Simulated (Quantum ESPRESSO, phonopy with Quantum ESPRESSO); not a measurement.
# CdS (Hawleyite): linear response and finite displacements, part 3 of 4

Aim: phonons of CdS (Hawleyite) by perturbation theory and by displaced supercells.

Quantum ESPRESSO 7.5; DFT LDA, scalar-relativistic, plane waves, GBRV ultrasoft pseudopotentials.

So far, highest frequency (cm⁻¹): step 8 (dispersion) 308. The relaxed cell has a = 5.762 Å (conventional setting).

### 9. Sums over the zone

Sums over the zone need many more wavevectors than were solved, so the interpolation is sampled on a dense mesh.

File matdyn.in:

```
&input
   asr = 'simple'
   flfrc = 'x.fc'
   dos = .true.
   fldos = 'x.dos'
   nk1 = 14
   nk2 = 14
   nk3 = 14
   deltaE = 1.0
/
```

Started as:

```sh
> matdyn.x -in matdyn.in > matdyn.out
```

Numbers of over 12 decimals in the logs are rounded to 6 here.

The program printed:

```text
[banner, memory and clock lines left out]
Program MATDYN v.7.5

 mass for atomic type   1 not given; uses mass from file x.fc
 mass for atomic type   2 not given; uses mass from file x.fc
```

It took 2 s on 1 thread of Arm Neoverse V2, shared host.

Numbers from this step:

- share of modes beyond 3i cm⁻¹ on the dense interpolated mesh: 0
- zero-point energy per atom: 33.4 meV
- heat capacity at 300 K: 23.03 J/(mol atoms K)
- vibrational entropy at 300 K: 35.96 J/(mol atoms K)

The phonon density of states has structure finer than the step of the table below, so its rows give means over 10 cm⁻¹, whole bins alone (the curve runs from 0 to 308 cm⁻¹). Peaks (cm⁻¹: height): total 52.0: 0.0651, 132.0: 0.0726, 280.0: 0.0825, 300.0: 0.140; Cd 52.0: 0.0558, 86.0: 0.0276, 132.0: 0.0703, 268.0: 0.0111, 300.0: 0.0119; S 280.0: 0.0742, 300.0: 0.129.

Tetrahedra. Phonon density of states against wavenumber; means over each step; values in 1/cm⁻¹/cell:

| wavenumber (cm⁻¹) | total | Cd | S |
| --- | --- | --- | --- |
| 10 | 8.0e-4 | 6.3e-4 | 1.7e-4 |
| 20 | 0.00394 | 0.00312 | 8.2e-4 |
| 30 | 0.0123 | 0.00993 | 0.00237 |
| 40 | 0.0395 | 0.0327 | 0.00678 |
| 50 | 0.0591 | 0.0503 | 0.00886 |
| 60 | 0.0306 | 0.0263 | 0.00430 |
| 70 | 0.0226 | 0.0195 | 0.00310 |
| 80 | 0.0264 | 0.0230 | 0.00343 |
| 90 | 0.0130 | 0.0113 | 0.00168 |
| 100 | 0.00428 | 0.00371 | 5.8e-4 |
| 110 | 0.00700 | 0.00622 | 7.8e-4 |
| 120 | 0.0138 | 0.0127 | 0.00110 |
| 130 | 0.0447 | 0.0430 | 0.00166 |
| 140 | 0.0193 | 0.0189 | 4.2e-4 |
| 150 | 0.00315 | 0.00312 | 2.8e-5 |
| 160 | 0 | 0 | 0 |
| 170 | 0 | 0 | 0 |
| 180 | 0 | 0 | 0 |
| 190 | 0 | 0 | 0 |
| 200 | 0 | 0 | 0 |
| 210 | 0 | 0 | 0 |
| 220 | 0 | 0 | 0 |
| 230 | 0 | 0 | 0 |
| 240 | 2.8e-5 | 6.0e-6 | 2.2e-5 |
| 250 | 0.00957 | 0.00196 | 0.00761 |
| 260 | 0.0311 | 0.00569 | 0.0254 |
| 270 | 0.0671 | 0.0104 | 0.0567 |
| 280 | 0.0747 | 0.00791 | 0.0668 |
| 290 | 0.0226 | 0.00248 | 0.0201 |
| 300 | 0.0875 | 0.00709 | 0.0804 |

Harmonic thermodynamic functions per atom, summed over the density of states scaled to three modes an atom; melting is ignored. Thermodynamic functions:

| T (K) | F_vib (meV/atom) | S (J/mol-atom/K) | C_V (J/mol-atom/K) |
| --- | --- | --- | --- |
| 0 | 33.4 | 0 | 0 |
| 50 | 32.15 | 6.452 | 8.594 |
| 100 | 26.7 | 14.39 | 14.78 |
| 200 | 4.89 | 26.98 | 21.05 |
| 300 | -27.98 | 35.96 | 23.03 |
| 400 | -68.89 | 42.71 | 23.83 |
| 500 | -116 | 48.07 | 24.22 |
| 600 | -168.2 | 52.51 | 24.44 |
| 700 | -224.7 | 56.29 | 24.57 |
| 800 | -284.7 | 59.57 | 24.66 |
| 900 | -348 | 62.48 | 24.71 |
| 1000 | -414.1 | 65.09 | 24.76 |

At 300 K the heat capacity has reached 92 % of the Dulong-Petit value.

### 10. Zone-centre analysis

A rigid shift of the crystal must cost nothing, but grids and finite bases break this; the acoustic sum rule is imposed before the matrix is diagonalised again. With Born charges the intensities follow, and the static dielectric tensor.

File dynmat.in:

```
&input
   fildyn = 'x.dyn1'
   asr = 'simple'
   fileig = 'dynmat.eig'
   lperm = .true.
/
```

Started as:

```sh
> dynmat.x -in dynmat.in > dynmat.out
```

The program printed:

```text
[banner, memory and clock lines left out]
Program DYNMAT v.7.5

     Reading Dynamical Matrix from file x.dyn1
     ...Force constants read
     ...epsilon and Z* read
     A direction for q was not specified:TO-LO splitting will be absent

     Polarizability (A^3 units)
     multiply by 0.310018 for Clausius-Mossotti correction
        25.410786   -0.000000    0.000000
        -0.000000   25.410786   -0.000000
         0.000000    0.000000   25.410786

     IR activities are in (D/A)^2/amu units

# mode   [cm-1]    [THz]      IR
    1     -0.00   -0.0000    0.0000
    2     -0.00   -0.0000    0.0000
    3     -0.00   -0.0000    0.0000
    4    245.28    7.3534    4.4429
    5    245.28    7.3534    4.4429
    6    245.28    7.3534    4.4429

Electronic dielectric permittivity tensor (relative, adimensional)
         7.676867   -0.000000    0.000000
        -0.000000    7.676867   -0.000000
         0.000000    0.000000    7.676867

 ... with zone-center polar mode contributions
        10.970185    0.000000    0.000000
        -0.000000   10.970185   -0.000000
         0.000000   -0.000000   10.970185
```

Run time: 0.45 s. Hardware: 1 thread.

This step gave:

```yaml
highest_optical_zone_centre_mode_no_lo_to_term: 245.3 cm⁻¹
lowest_optical_zone_centre_mode: 245.3 cm⁻¹
mean_static_dielectric_constant: 10.97
```

Unit eigenvectors of the mass-weighted matrix after the sum rule; no LO-TO term. Modes at Γ, with each element's share of the kinetic energy:

| mode | frequency (cm⁻¹) | symmetry | Cd % | S % |
| --- | --- | --- | --- | --- |
| 1 | 0.0 | acoustic | 78 | 22 |
| 2 | 0.0 | acoustic | 78 | 22 |
| 3 | 0.0 | acoustic | 78 | 22 |
| 4 | 245.3 | T2 | 22 | 78 |
| 5 | 245.3 | T2 | 22 | 78 |
| 6 | 245.3 | T2 | 22 | 78 |

Displacements in mode 5 (245.3 cm⁻¹), the largest set to 1:
```
Cd1  0.00  0.00 -0.29
S2   0.00  0.00  1.00
```

Degenerate modes summed, no LO-TO term. Infrared lines, with heights relative to the strongest:

| position (cm⁻¹) | lines merged | label | IR intensity, relative |
| --- | --- | --- | --- |
| 245 | 3 | T2 | 100 |

Static dielectric tensor (ions relaxed, fixed cell):

```
10.97  0.00  0.00
 0.00 10.97  0.00
 0.00  0.00 10.97
```

The rule moves no optical mode by more than 0.2 cm⁻¹.

### 11. Sum rules set otherwise (asr crystal)

The rule can be imposed in more than one way; the choices should agree where the raw error is small.

File dynmat.in:

```
&input
   fildyn = 'x.dyn1'
   asr = 'crystal'
   fileig = 'dynmat.eig'
   lperm = .true.
/
```

Started as:

```sh
> dynmat.x -in dynmat.in > dynmat.out
```

The program printed:

```text
[banner, memory and clock lines left out]
Program DYNMAT v.7.5

     Reading Dynamical Matrix from file x.dyn1
     ...Force constants read
     ...epsilon and Z* read
     Acoustic Sum Rule: || Z*(ASR) - Z*(orig)|| =    2.330506E-02
     Acoustic Sum Rule: ||dyn(ASR) - dyn(orig)||=    8.037290E-04
     A direction for q was not specified:TO-LO splitting will be absent

     Polarizability (A^3 units)
     multiply by 0.310018 for Clausius-Mossotti correction
        25.410786   -0.000000    0.000000
        -0.000000   25.410786   -0.000000
         0.000000    0.000000   25.410786

     IR activities are in (D/A)^2/amu units

# mode   [cm-1]    [THz]      IR
    1      0.00    0.0000    0.0000
    2      0.00    0.0000    0.0000
    3      0.00    0.0000    0.0000
    4    245.09    7.3476    4.4429
    5    245.09    7.3476    4.4429
    6    245.09    7.3476    4.4429

Electronic dielectric permittivity tensor (relative, adimensional)
         7.676867   -0.000000    0.000000
        -0.000000    7.676867   -0.000000
         0.000000    0.000000    7.676867

 ... with zone-center polar mode contributions
        10.975353    0.000000    0.000000
         0.000000   10.975353    0.000000
         0.000000    0.000000   10.975353
```

Elapsed: 0.45 s, on 1 thread.

Numbers from this step:

- highest optical zone-centre mode (no LO-TO term): 245.1 cm⁻¹
- lowest optical zone-centre mode: 245.1 cm⁻¹
- mean static dielectric constant: 10.98

Zone-centre frequencies as printed; negative means imaginary. Modes:

| mode | frequency (cm⁻¹) |
| --- | --- |
| 1 | 0 |
| 2 | 0 |
| 3 | 0 |
| 4 | 245.1 |
| 5 | 245.1 |
| 6 | 245.1 |

Against the first rule no mode moves by more than 0.2 cm⁻¹.

### 12. Sum rules set otherwise: a sum rule for molecules or wires on a crystal

This rule also removes rotations, which suits molecules and not a crystal; it is tried to see the harm.

File dynmat.in:

```
&input
   fildyn = 'x.dyn1'
   asr = 'zero-dim'
   fileig = 'dynmat.eig'
   lperm = .true.
/
```

Started as:

```sh
> dynmat.x -in dynmat.in > dynmat.out
```

The program printed:

```text
[banners, grids, parts of the stress and lines that vanish by symmetry left out]
[banner, memory and clock lines left out]
Program DYNMAT v.7.5

     Reading Dynamical Matrix from file x.dyn1
     ...Force constants read
     ...epsilon and Z* read
     Acoustic Sum Rule: || Z*(ASR) - Z*(orig)|| =    4.383612E+00
     Acoustic Sum Rule: ||dyn(ASR) - dyn(orig)||=    3.207833E-01
     A direction for q was not specified:TO-LO splitting will be absent

     Polarizability (A^3 units)
     multiply by 0.310018 for Clausius-Mossotti correction
        25.410786   -0.000000    0.000000
        -0.000000   25.410786   -0.000000
[...]
IR activities are in (D/A)^2/amu units

# mode   [cm-1]    [THz]      IR
    1     -0.00   -0.0000    0.0000
    2     -0.00   -0.0000    0.0000
    3      0.00    0.0000    0.0000
    4      0.00    0.0000    0.0000
    5      0.00    0.0000    0.0000
    6    245.09    7.3476    4.4429

Electronic dielectric permittivity tensor (relative, adimensional)
[...]
... with zone-center polar mode contributions
[...]
-1.099495    8.776362    1.099495
        -1.099495    1.099495    8.776362
```

The job ended after 0.45 s (1 thread).

The program raised no error, yet the settings are not those of a careful run.

The fault: a sum rule for molecules or wires on a crystal; 2 optical modes are projected out to zero frequency, as if they were rotations, and the static dielectric tensor is spoilt.

For a crystal the rule has to be 'simple' or 'crystal'.

Zone-centre frequencies as printed; negative means imaginary. Modes:

| mode | frequency (cm⁻¹) |
| --- | --- |
| 1 | 0 |
| 2 | 0 |
| 3 | 0 |
| 4 | 0 |
| 5 | 0 |
| 6 | 245.1 |

### 13. The LO-TO splitting (1 0 0)

A longitudinal polar mode sets up a macroscopic field that stiffens it; the term hangs on the direction from which q goes to zero.

File dynmat.in:

```
&input
   fildyn = 'x.dyn1'
   asr = 'simple'
   fileig = 'dynmat.eig'
   q(1) = 1.0
   q(2) = 0.0
   q(3) = 0.0
/
```

Started as:

```sh
> dynmat.x -in dynmat.in > dynmat.out
```

The program printed:

```text
[banner, memory and clock lines left out]
Program DYNMAT v.7.5

     Reading Dynamical Matrix from file x.dyn1
     ...Force constants read
     ...epsilon and Z* read

     Polarizability (A^3 units)
     multiply by 0.310018 for Clausius-Mossotti correction
        25.410786   -0.000000    0.000000
        -0.000000   25.410786   -0.000000
         0.000000    0.000000   25.410786

     IR activities are in (D/A)^2/amu units

# mode   [cm-1]    [THz]      IR
    1     -0.00   -0.0000    0.0000
    2     -0.00   -0.0000    0.0000
    3      0.00    0.0000    0.0000
    4    245.28    7.3534    4.4429
    5    245.28    7.3534    4.4429
    6    293.21    8.7902    4.4429
```

Wall time 0.45 s (1 thread).

Read from the output:

```yaml
highest_mode_moved_by_the_lo_to_term: 293.2 cm⁻¹
```

Zone-centre frequencies as printed; negative means imaginary. Modes:

| mode | frequency (cm⁻¹) |
| --- | --- |
| 1 | 0 |
| 2 | 0 |
| 3 | 0 |
| 4 | 245.3 |
| 5 | 245.3 |
| 6 | 293.2 |

The field moves one mode, from 245 to 293 cm⁻¹; the others stay.

### 14. The dispersion under another sum rule (asr all)

The sum rule corrects the force constants themselves, so it can shift branches at any wavevector, low ones most.

File matdyn.in:

```
&input
   asr = 'all'
   flfrc = 'x.fc'
   flfrq = 'x.freq'
   flvec = 'x.modes'
   q_in_band_form = .true.
   q_in_cryst_coord = .true.
/
8
  0.0000000   0.0000000   0.0000000   8  ! GAMMA
  0.0000000   0.5000000   0.5000000   8  ! X
  0.0000000   0.6250000   0.3750000   1  ! U
 -0.3750000   0.3750000  -0.0000000   8  ! K
  0.0000000   0.0000000   0.0000000   8  ! GAMMA
 -0.0000000   0.5000000   0.0000000   8  ! L
 -0.2500000   0.5000000   0.2500000   8  ! W
  0.0000000   0.5000000   0.5000000   1  ! X
```

Started as:

```sh
> matdyn.x -in matdyn.in > matdyn.out
```

The program printed:

```text
[banner, memory and clock lines left out]
Program MATDYN v.7.5

 mass for atomic type   1 not given; uses mass from file x.fc
 mass for atomic type   2 not given; uses mass from file x.fc

     WARNING: To use asr = 'all' for infrared-active solids, i.e., solids with nonzero
     Born effective charge, one must set read_lr = .true. in the matdyn.x input. Also,
     the flfrc file must have been constructed with write_lr = .true. in the q2r.x input.
     If the system is infrared inactive and you have nonzero Born effective charge due to
     numerical noise, you can ignore this warning.

 Norm of the difference between old and new effective charges:    1.091e-17

 Huang before:    1   1   1   2,   residual stress:  -1.355e-12
 Huang before:    1   1   1   3,   residual stress:  -1.355e-12
 Huang before:    1   1   2   2,   residual stress:  -0.000000
 Huang before:    1   1   2   3,   residual stress:  -1.84357e-11
 Huang before:    1   1   3   3,   residual stress:  -0.000000
 Huang before:    1   2   1   3,   residual stress:   0.000000
 Huang before:    1   2   2   2,   residual stress:   1.355e-12
 Huang before:    1   2   2   3,   residual stress:  -0.000000
 Huang before:    1   2   3   3,   residual stress:  -1.84357e-11
 Huang before:    1   3   2   2,   residual stress:  -1.84357e-11
 Huang before:    1   3   2   3,   residual stress:   0.000000
 Huang before:    1   3   3   3,   residual stress:   1.355e-12
 Huang before:    2   2   2   3,   residual stress:   1.355e-12
 Huang before:    2   2   3   3,   residual stress:  -0.000000
 Huang before:    2   3   3   3,   residual stress:  -1.355e-12

 Norm of the difference between old and new force-constants:   0.000284161

   You are using asr="all", please consider citing C. Lin, S. Ponc\'e and N. Marzari, npj Comput Mater 8, 236 (2022).
```

Elapsed: 0.46 s, on 1 thread.

At the labelled points the branches move by no more than 1.0 cm⁻¹. The log warns that this rule wants the long-range part of the force constants stored apart (write_lr, read_lr) in a polar crystal, which was not done.

### 15. A changed mass

Force constants don't depend on the masses, so an isotope effect costs no new response.

File matdyn.in:

```
&input
   asr = 'simple'
   flfrc = 'x.fc'
   flfrq = 'x.freq'
   flvec = 'x.modes'
   q_in_band_form = .true.
   q_in_cryst_coord = .true.
   amass(1) = 112.414
   amass(2) = 64.12
/
8
  0.0000000   0.0000000   0.0000000   8  ! GAMMA
  0.0000000   0.5000000   0.5000000   8  ! X
  0.0000000   0.6250000   0.3750000   1  ! U
 -0.3750000   0.3750000  -0.0000000   8  ! K
  0.0000000   0.0000000   0.0000000   8  ! GAMMA
 -0.0000000   0.5000000   0.0000000   8  ! L
 -0.2500000   0.5000000   0.2500000   8  ! W
  0.0000000   0.5000000   0.5000000   1  ! X
```

Started as:

```sh
> matdyn.x -in matdyn.in > matdyn.out
```

The program printed:

```text
[banner, memory and clock lines left out]
Program MATDYN v.7.5
```

Elapsed: 0.46 s, on 1 thread.

Matdyn.x, sum rule simple. The phonon branches at the labelled points (cm⁻¹):

| point | branch 1 | branch 2 | branch 3 | branch 4 | branch 5 | branch 6 |
| --- | --- | --- | --- | --- | --- | --- |
| Γ | 0 | 0 | 0 | 192 | 192 | 229 |
| halfway | 36 | 36 | 102 | 204 | 204 | 222 |
| X | 49 | 49 | 152 | 210 | 216 | 216 |
| halfway | 49 | 60 | 147 | 206 | 215 | 220 |
| U | 47 | 79 | 137 | 203 | 213 | 224 |
| jump to K | 47 | 79 | 137 | 203 | 213 | 224 |
| halfway | 31 | 61 | 98 | 199 | 206 | 221 |
| Γ | 0 | 0 | 0 | 192 | 192 | 229 |
| halfway | 27 | 27 | 97 | 198 | 198 | 225 |
| L | 38 | 38 | 136 | 203 | 203 | 222 |
| halfway | 45 | 74 | 130 | 203 | 209 | 223 |
| W | 60 | 80 | 134 | 199 | 219 | 222 |
| halfway | 55 | 64 | 144 | 204 | 218 | 220 |
| X | 49 | 49 | 152 | 210 | 216 | 216 |

The phonon branches as a text plot (rows in cm⁻¹):

```
    224 |*******       ***************************************
    215 |       ***********                            **********
    205 |     ****   **************            *********     ****
    196 |*****                  ***************         *****
    186 |
    177 |
    167 |
    158 |
    148 |          ******                                    ****
    138 |         *      **                      ***       **
    129 |                  *                   **   *******
    119 |       **          **
    110 |                     **             **
    100 |     **                *           *
     91 |                  *
     81 |    *            * **   **                    *****
     72 |                *    **           *          *     *
     62 |              **       *                    *   ******
     53 |  **      ******          **    **         *  **    ****
     43 |       ***      *****   **               *****
     33 |     **              ***  ***       *******
     24 | ****                   **     *  **
     14 | *                        ***   **
      5 |*                           ****
         Γ           X  U|K            Γ         L        W     X
```

The top of the path falls from 308 to 229 cm⁻¹, a ratio of 0.74; a mode of that atom alone would give 0.71.

### 16. Displaced cells

Forces on all atoms of a supercell with one atom moved give a row of the force constants; symmetry keeps the number of cells small.

phonopy's generate_displacements, with the cell and distance of the script printed below, gave the displaced supercells; each was written as a pw.x input.

File disp-001.in:

```
&control
   calculation = 'scf'
   prefix = 'x'
   outdir = './tmp'
   pseudo_dir = './pseudo'
   tprnfor = .true.
/
&system
   ibrav = 0
   nat = 16
   ntyp = 2
   ecutwfc = 40.0
   ecutrho = 240.0
   occupations = 'fixed'
   nbnd = 74
/
&electrons
   conv_thr = 1.0d-10
   mixing_beta = 0.7
   electron_maxstep = 100
/
ATOMIC_SPECIES
 Cd    112.4140  Cd.upf
 S      32.0600  S.upf
CELL_PARAMETERS angstrom
    -5.761980152    0.000000000    5.761980152
     0.000000000    5.761980152    5.761980152
    -5.761980152    5.761980152    0.000000000
ATOMIC_POSITIONS crystal
 Cd     0.001227194   0.000000000   0.000000000
 Cd     0.500000000   0.000000000   0.000000000
 Cd     0.000000000   0.500000000   0.000000000
 Cd     0.500000000   0.500000000   0.000000000
 Cd     0.000000000   0.000000000   0.500000000
 Cd     0.500000000   0.000000000   0.500000000
 Cd     0.000000000   0.500000000   0.500000000
 Cd     0.500000000   0.500000000   0.500000000
 S      0.125000000   0.125000000   0.125000000
 S      0.625000000   0.125000000   0.125000000
 S      0.125000000   0.625000000   0.125000000
 S      0.625000000   0.625000000   0.125000000
 S      0.125000000   0.125000000   0.625000000
 S      0.625000000   0.125000000   0.625000000
 S      0.125000000   0.625000000   0.625000000
 S      0.625000000   0.625000000   0.625000000
K_POINTS automatic
 4 4 4 0 0 0
```

Started as:

```sh
> OMP_NUM_THREADS=1 pw.x -in disp-001.in > disp-001.out
```

The program printed:

```text
[banners, grids, parts of the stress and lines that vanish by symmetry left out]
[banner, memory and clock lines left out]
Program PWSCF v.7.5

[...]
kinetic-energy cutoff     =      40.0000  Ry
     charge density cutoff     =     240.0000  Ry
     scf convergence threshold =      1.0E-10
[...]
Exchange-correlation=  SLA  PZ   NOGX NOGC
                           (   1   1   0   0   0   0   0)
[...]
2 Sym. Ops. (no inversion) found
[...]
number of k points=    24
[...]
End of self-consistent calculation
[...]
highest occupied, lowest unoccupied level (ev):     5.8368    6.7419
!    total energy              =   -1109.58141783 Ry
[...]
convergence has been achieved in  15 iterations
[...]
atom    1 type  1   force =     0.00180356   -0.00004304   -0.00180356
     atom    2 type  1   force =    -0.00029232    0.00000079    0.00029232
     atom    3 type  1   force =     0.00014678    0.00015509    0.00013729
     atom    4 type  1   force =    -0.00013673   -0.00015563   -0.00014683
     atom    5 type  1   force =    -0.00013729    0.00015509   -0.00014678
     atom    6 type  1   force =     0.00014683   -0.00015563    0.00013673
     atom    7 type  1   force =     0.00001825    0.00000017   -0.00001825
     atom    8 type  1   force =    -0.00003086    0.00000025    0.00003086
     atom    9 type  2   force =    -0.00080115    0.00082279    0.00080115
     atom   10 type  2   force =    -0.00076979   -0.00078362    0.00076979
     atom   11 type  2   force =     0.00002008    0.00000200   -0.00001521
     atom   12 type  2   force =     0.00000849    0.00000031   -0.00000914
     atom   13 type  2   force =     0.00001521    0.00000200   -0.00002008
     atom   14 type  2   force =     0.00000914    0.00000031   -0.00000849
     atom   15 type  2   force =    -0.00000039   -0.00000938    0.00000039
     atom   16 type  2   force =     0.00000018    0.00000850   -0.00000018
     Total force =     0.003271     Total SCF correction =     0.000002

     XML data file, charge density, pseudopotentials, collected wavefunctions
```

It took 17 min on 1 thread.

Read from the output:

```yaml
gap_on_the_k_mesh: 0.9051 eV
```

[end of part 3 of 4]

[Host names and launcher messages were left out of these logs when they were recorded.]

[Logs are printed without paths, hosts, clocks, repeated set-up lines and the standing remarks that a program may print on its own settings, such as how far it seeks lower states.]

[Hosts, paths, dates, database ids (printed as entryN), source tags and the programs' standing remarks are cut or masked in the printed files.]
